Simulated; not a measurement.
In doubt: masses and optical values from hybrid runs of this build are listed as unsure, which bears on the screening that GW takes from such a start.

Rows from a G0W0 calculation on WO3 (P4/nmm) (G0W0 on HSE06, plane waves, PAW; PAW set soft_1; 4×4×4 mesh, 251 empty bands, screening to 100 eV, PAW set soft_1 files), in eV. Spin-orbit coupling is left out.

The database entry behind the starting cell lists a temperature of 1200 K, so it need not match the best structure at ambient conditions.

| row | k | band | start | Σx | Σc at the solution | Vxc |
| --- | --- | --- | --- | --- | --- | --- |
| A | Γ | v1 | 5.027 | -26.513 | 4.444 | -22.613 |
| B | Γ | c2 | 7.761 | -15.169 | -3.763 | -19.608 |
| C | (0.000, 0.000, -0.500) | v1 | 5.035 | -26.535 | 4.449 | -22.632 |
| D | (0.000, 0.000, -0.500) | c1 | 6.818 | -14.994 | -3.938 | -19.456 |
| E | (0.000, 0.000, -0.500) | c2 | 10.309 | -16.904 | -4.157 | -21.883 |
| F | Γ | c1 | 6.800 | -15.019 | -3.924 | -19.468 |

Give the quasiparticle energies and the shift of each level.

The quasiparticle equation reads E = start + Σx + Σc(E) − Vxc.

| row | E (eV) | shift (eV) |
| --- | --- | --- |
| A | 5.571 | +0.544 |
| B | 8.437 | +0.676 |
| C | 5.581 | +0.546 |
| D | 7.342 | +0.524 |
| E | 11.130 | +0.822 |
| F | 7.325 | +0.525 |

The gap over the computed points goes from 1.77 eV to 1.74 eV.

Limits: not at the basis limit; no spin-orbit coupling; coarse k mesh.

The run (G0W0, HSE06, WO3, 8 atoms, k-mesh 4×4×4, cutoff 420 eV, 251 empty bands, screening cutoff 100 eV, contour deformation) took 46 s on 1 × NVIDIA H100 80GB HBM3 (shared by up to 6 runs) with 3 threads of AMD EPYC 7R13 (Zen 3), shared host.

[Runs of the session that timed out or met a known fault of the program may be left out.]

[Cells called generated may have been cut or substituted from an entry of the Crystallography Open Database or the Materials Project.]

[Hosts, paths, dates, database ids (printed as entryN), source tags and the programs' standing remarks are cut or masked in the printed files.]
